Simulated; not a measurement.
# V_Mg (+1) in a 72-atom cell of MgH2 (P4_2/mnm), part 2 of 2

How does the lattice of MgH2 (P4_2/mnm) respond to V_Mg at charge +1, and which states lie at the filling edge? The model is a cell of 72 host atoms with 1 Mg taken out.

Plane-wave PAW DFT, PBEsol; relaxation and single points of a defect supercell at fixed charge in a uniform background.

So far: The starting structure; Relaxing the atoms, PBEsol.

## (2) Relaxing the atoms, PBEsol (continued)

Level of this step: plane-wave PAW DFT, PBEsol; relaxation of all atoms of a defect supercell at fixed charge in a uniform background.

Step by step (22 of 61):

```tsv
step	energy less that of the first step (eV)	largest force component (eV/Å)
1	0.0000	0.4812
4	-0.8811	0.2484
7	-1.3300	3.1835
10	-1.6807	0.1037
12	-1.6817	0.0185
15	-1.6845	0.0466
18	-1.6713	0.1536
21	-1.7091	0.0700
24	-1.7483	0.1182
27	-2.0040	0.1943
30	-2.0604	0.0809
32	-2.0956	0.0961
35	-2.2081	0.2260
38	-2.3217	0.2327
41	-2.3710	0.4008
44	-2.3913	0.0948
47	-2.4043	0.0445
50	-2.4215	0.1370
52	-2.4267	0.6348
55	-2.4722	0.5390
58	-2.4748	0.3008
61	-2.5260	0.0198
```

Relaxation steps 7, 18, 39, 45, 52, 58 were tried and not accepted.

The atoms that moved most (Å, from the sites as typed, ahead of the random displacement, the mean shift of all atoms taken out):

```tsv
atom	dx	dy	dz	length
H12	2.221	-0.006	1.693	2.793
H48	-1.427	1.911	0.436	2.424
H34	1.920	-1.328	-0.462	2.380
H15	0.473	-0.096	-0.035	0.484
H28	-0.279	-0.257	0.148	0.407
Mg56	-0.268	0.211	0.019	0.342
H54	-0.210	-0.188	-0.147	0.318
Mg62	0.176	-0.236	-0.042	0.297
```

The largest force component ends at 0.0198 eV/Å, within the tolerance of 0.02 eV/Å. The energy fell by 2.53 eV, counted from the randomly displaced start.

The atoms nearest to the centre after the run:

```tsv
atom	distance (Å)
H34	1.549
H48	1.583
H12	1.644
H15	1.707
H70	1.835
H54	1.853
H28	1.880
Mg56	3.048
Mg62	3.061
```

Among the atoms that came to bonding distance: H54–H34 0.79 Å (from 2.48); H28–H48 0.79 Å (from 2.48); H15–H12 0.79 Å (from 2.74).

## (3) Single point

Defect states can disperse in a cell of this size, so the energy is taken again at a 2×2×2 shifted mesh, on the relaxed structure. This run also reports how far each state near the gap is spread, and the spin density at the nuclei.

The sampling is now a 2×2×2 shifted mesh.

Contents of qp1_M3.point/input.yaml:

```yaml
crystal:
  checkpoint: "../qp1_M3.relax.run"
  host: checkpoint
total_charge: 1
basis:
  ecutwfc: 420
  xc_grid: 2
hamiltonian:
  xc: pbesol
kpoints:
  mp_grid: { grid: [2, 2, 2], shift: [0.5, 0.5, 0.5] }
magnetization:
  spin_polarized: true
  initial_magnetization: 3
  spin_locking: { lock_magnetization: hard }
scf:
  occupations: { method: fermi_dirac, width: 0.01 }
  max_iter: 80
output:
  forces: true
  eigenvalues: true
  charged_corrections:
    epsilon: [4.16, 4.16, 4.21]
    static_epsilon: [11.89, 11.89, 8.5]
    defect_position: [0.5, 0.5, 0.666667]
  eigenstates: { localisation: true }
  populations: true
  efg: {}
checkpoint:
  read: "../qp1_M3.relax.run"
  write: "../qp1_M3.point.run"
  compress: false
  write_wavefunctions: false
  write_every: 100000
```

The run is started by

```
> dft run input.yaml --threads 4 --pin off --max-ram 7536MiB --backend cpu --events-out ev --progress --plain --runs-dir out
```

Numbers of over 12 decimals in the logs are rounded to 6 here.

Output:

```text
[...]
crystal.checkpoint: the structure is that of <dir>, a `relax` run, at its step 61: its result, under pbesol at a charge of 1 e; 71 atoms read, 0 with a starting moment; crystal.structure_sha256 for this input is
[...]
Crystal: 71 atoms, lattice volume = 723.489 Å³
Basis set: ecut = 420 eV, 14111 PW (Γ), exchange–correlation on 120×120×128 points (8 copies of the dense FFT grid, shifted against one another)
Bands: 211, of which v1, the nominal top of the filled ones, is band 139 counted from 1 (138 counted from 0)
Symmetry: 1 space group operations
[...]
k-points: 4 of 8 (time reversal used)
[...]
Starting moments: Σ|m| = 3 μB on 71 of 71 sites; this step starts from the density that it was given
[...]
SCF iter   6: F=-44738.916034 eV  HF=-44738.916034 eV  |F-HF|=5.46e-10  |Δ(HF+E_count)|=   7.36e-9  Δρ=1.70e-7 (↑1.59e-7 ↓1.70e-7)  dr2=6.62e-10  dr2_m=5.74e-11  M=3.000 μB ∫|m|=3.028 μB  ethr=3.18e-12  ⟨swp⟩=3.0  Hψ=2882  notcnv=0
SCF 1 converged in 6 iterations: F = -44738.916034 eV  dr2 = 6.62e-10
[...]
SCF converged after 6 iterations
Stability checked in part: among states of this total moment the steps that led to this state did not find it unstable. No probe was made; neither looks for a lower state of another moment (fixed_total_moment; see scf.lower_state_search)
Magnetization: 3.0000 μB (140.0000 up, 137.0000 down)
Absolute magnetization: 3.0275 μB (∫|ρ↑−ρ↓|, with the PAW one-centre terms)
[...]
Per-site moments (μB) at R_I (Å): [(0.00562322, 0.792494), (0.00200939, 0.786443), (0.014462, 0.804711), [... 68 left out ...]
Free energy (F): -44738.916034 eV
[...]
Internal energy: -44738.916034 eV  (E = F + TS)
E sigma→0 (E₀):  -44738.916034 eV
Fermi energy:    4.587888 (↑ 4.948574, ↓ 3.199876) eV
[...]
--- Forces (eV/Å), atoms counted from 1 ---
  atom   1  Mg    -0.00838714     0.00144409    -0.00544245
  atom   2  Mg    -0.00352915    -0.00093432     0.00132194
  [... 9 atoms left out ...]
  atom  12  H      0.00444571    -0.01467062     0.00248218
  [... 2 atoms left out ...]
  atom  15  H     -0.00731284    -0.00105552     0.00885304
  [... 12 atoms left out ...]
  atom  28  H      0.00034546     0.01096621    -0.00144452
  [... 5 atoms left out ...]
  atom  34  H      0.00130874     0.01197701     0.00085792
  [... 13 atoms left out ...]
  atom  48  H     -0.00490346    -0.01740889    -0.00491678
  [... 4 atoms left out ...]
  atom  53  H      0.00627962     0.00727440     0.00096936
  atom  54  H     -0.00608432    -0.00708132     0.00911985
  [... 1 atom left out ...]
  atom  56  Mg    -0.00109039     0.00589834    -0.00479991
  [... 5 atoms left out ...]
  atom  62  Mg     0.00079178     0.01545108    -0.02144555
  [... 7 atoms left out ...]
  atom  70  H     -0.00228376     0.00256947     0.00562617
  [... 1 atom left out ...]
  max |Σ_I F_I| component: 3.68e-6 eV/Å
--- PAW observables at the nuclei: V_zz in 10²¹ V/m², potentials from the cell's mean, atoms counted from 1 ---
  [... 22 lines on atoms farther from the defect left out ...]
  atom  12  H  V_zz =    +2.376129   η = 0.0694   by run symmetry: allowed
            electrostatic potential = -35.493065 V   contact ρ = 2.862941 e/Å³   contact ρ_s (e/Å³): all electrons +0.012907, valence +0.012817
  [... 4 lines on atoms farther from the defect left out ...]
  atom  15  H  V_zz =    +2.397403   η = 0.0327   by run symmetry: allowed
[...]
atom  28  H  V_zz =    +2.427444   η = 0.0969   by run symmetry: allowed
[...]
atom  34  H  V_zz =    +2.395536   η = 0.0469   by run symmetry: allowed
[...]
atom  48  H  V_zz =    +2.366295   η = 0.0477   by run symmetry: allowed
[...]
atom  53  H  V_zz =    -0.506237   η = 0.6405   by run symmetry: allowed
[...]
atom  54  H  V_zz =    +2.488585   η = 0.1142   by run symmetry: allowed
[...]
atom  56  Mg V_zz =    +1.216920   η = 0.5335   by run symmetry: allowed
[...]
atom  62  Mg V_zz =    +1.213384   η = 0.4833   by run symmetry: allowed
[...]
atom  70  H  V_zz =    -0.370636   η = 0.7629   by run symmetry: allowed
[...]
F Makov-Payne    = n/a  (the rows are of the electrons' constant alone; dft place-levels tells what screens the charge)
[...]
--- Band table (eV; the first three rows and the last of 8) ---
[...]
[... further k-points left out ...]
--- Löwdin populations: 71 sites ---
  site symbol       q [e]    m [muB]
     0     Mg      8.5785     0.0261
     1     Mg      8.5621     0.0101
  [... 9 atoms left out ...]
    11      H      1.0257     0.0316
  [... 2 atoms left out ...]
    14      H      1.0337     0.0402
  [... 12 atoms left out ...]
    27      H      1.0654     0.0099
  [... 5 atoms left out ...]
    33      H      0.9545     0.0047
  [... 13 atoms left out ...]
    47      H      0.9659     0.0089
  [... 4 atoms left out ...]
    52      H      1.6628     0.0102
    53      H      1.0708     0.0044
  [... 1 atom left out ...]
    55     Mg      8.7739     0.2675
  [... 5 atoms left out ...]
    61     Mg      8.7821     0.2813
  [... 7 atoms left out ...]
    69      H      1.6061     0.0030
  [... 1 atom left out ...]
  spilling = 0.010017 (of n_electrons = 277.000000)
```

Wall time 86 s (4 threads of Arm Neoverse V1, shared host); peak memory 3.1 GiB.

Under PBEsol at a 2×2×2 shifted mesh the largest force component on this structure is 0.02 eV/Å.

From eigenstates.tsv, first k-point; energies on the run's zero. The participation number counts the atoms that a state is spread over, of 71; bands count from 0.

```tsv
spin	band	energy (eV)	occupation	participation	largest share on	share
down	131	1.311	1.00	32.9	H10	0.07
down	132	1.415	1.00	35.3	H21	0.06
down	133	1.456	1.00	33.5	H22	0.07
down	134	1.497	1.00	30.6	H42	0.08
down	135	1.632	1.00	20.2	H70	0.14
down	136	1.654	1.00	17.5	H70	0.20
down	137	4.811	0.00	22.9	Mg7	0.12
down	138	5.199	0.00	30.2	Mg56	0.09
down	139	5.412	0.00	35.6	Mg62	0.07
down	140	5.610	0.00	63.4	Mg43	0.03
down	141	6.164	0.00	51.6	Mg14	0.04
up	134	1.459	1.00	30.3	H42	0.08
up	135	1.585	1.00	24.3	H57	0.11
up	136	1.602	1.00	15.0	H70	0.22
up	137	3.719	1.00	17.5	Mg7	0.15
up	138	4.151	1.00	21.3	Mg56	0.12
up	139	4.403	1.00	22.3	Mg62	0.11
up	140	5.457	0.00	66.9	Mg7	0.02
up	141	6.025	0.00	48.8	H12	0.06
up	142	6.086	0.00	57.3	Mg14	0.03
up	143	6.187	0.00	54.3	H54	0.04
up	144	6.300	0.00	50.3	H71	0.04
```

Under PBEsol at the first k-point of a 2×2×2 shifted mesh, the highest filled state is spin up, spread over 22 of 71 atoms, and the lowest empty one, 0.41 eV above it, is spin down, spread over 23 of 71 atoms.

Löwdin populations of the atoms near the centre, and their excess over far atoms of the same element, which can also hold differences between inequivalent host sites (the log counts sites from 0):

```tsv
atom	distance from the centre (Å)	electrons	excess
H34	1.55	0.954	-0.715
H48	1.58	0.966	-0.704
H12	1.64	1.026	-0.644
H15	1.71	1.034	-0.636
H70	1.83	1.606	-0.064
H54	1.85	1.071	-0.599
H28	1.88	1.065	-0.604
Mg56	3.05	8.774	0.199
```

The atoms' spheres hold 0.49 of the 3 μB, none over 0.03 μB.

Contact couplings A = (2/3) μ0 ge μB gN μN ρs / (2S h), for each element's most abundant magnetic isotope:

```tsv
atom	isotope	distance from the centre (Å)	contact spin density (e/Å³)	A (MHz)
Mg62	25Mg	3.06	2.50	-33.8
Mg56	25Mg	3.05	2.34	-31.7
Mg43	25Mg	3.44	1.54	-20.8
Mg31	25Mg	3.45	1.52	-20.6
Mg7	25Mg	3.76	1.33	-18.0
H9	1H	3.55	0.0572	12.6
H15	1H	1.71	0.0497	11.0
Mg32	25Mg	4.44	0.736	-10.0
H45	1H	4.62	0.0418	9.2
Mg26	25Mg	5.40	0.681	-9.2
```

From the caveats of place-levels on the PBEsol run of this state at a 2×2×2 shifted mesh, each cut to its opening words:

- charge +1 (3 μB): it parts from the run at its places by a charge that spreads by about 2.1 Å along one vector (1.6 Å or more is wide), by its potential at epsilon [4.16, 4.16, [...]
- charge +1 (3 μB): its alignment with the host at atomic sites is doubtful: a part of the defect, H at [0.0978, 0.4022, 0.5000], stands 4.00 Å off the defect's place or the [...]
- charge +1 (3 μB): its displacements don't fall off away from the defect: farther atoms stand 0.096 Å off the host's places

## (4) What came out

| Property | Result |
| --- | --- |
| charge | +1 |
| total moment | 3.00 μB, locked in the input |
| energy over the lowest state of this charge, uncorrected | 2.25 eV |
| energy gained in the first finished relaxation of this state as set up | 2.53 eV, from the randomly displaced start |
| largest displacement from the ideal sites | 2.79 Å |
| atoms nearest to the centre | H 1.55, H 1.58, H 1.64, H 1.71, H 1.83, H 1.85, H 1.88 Å |
| highest filled state at the first k-point | spin up, spread over 22 of 71 atoms |
| lowest empty state at the first k-point | 0.41 eV above it, spin down, spread over 23 of 71 atoms |

At charge +1 the cell relaxes by 2.53 eV from its start (a figure that depends in part on that start) in its first finished relaxation; after the last one (PBEsol) atoms stand up to 2.79 Å from the ideal sites; at the first k-point the highest filled state is spread over 22 of 71 atoms and the lowest empty one lies 0.41 eV above it. place-levels (PBEsol) holds charge +1 at 1 μB (lowest) and 3 μB (2.31 eV over the lowest), and puts (+1/0) at 0.73 eV above the valence top, with a gap of 3.47 eV. Another run of this charge, with another spin or start, lies 2.25 eV lower under PBEsol at a 2×2×2 shifted mesh, so this is not the ground state. The energy fell by 2.526 eV from the randomly displaced start; against the sites as typed, H12 ends farthest off, by 2.79 Å, once the mean shift is taken out. Under PBEsol the spin or a carrier reads as spread out; as far as it is, those hyperfine couplings shrink as the cell grows and aren't those of a centre alone. Limits: the images are only 9.0 Å apart; PBEsol makes the gap too small and tends to spread out bound carriers.

[Logs are printed without paths, hosts, clocks, repeated set-up lines and the standing remarks that a program may print on its own settings, such as how far it seeks lower states.]

[Hosts, paths, dates, database ids (printed as entryN), source tags and the programs' standing remarks are cut or masked in the printed files.]

[A defect's name tells the site on which it was built; relaxed atoms can leave that site.]

[For some hosts the program warned that the k-mesh of the response run may be too coarse for force constants and the static dielectric constant; such warnings are not shown here.]
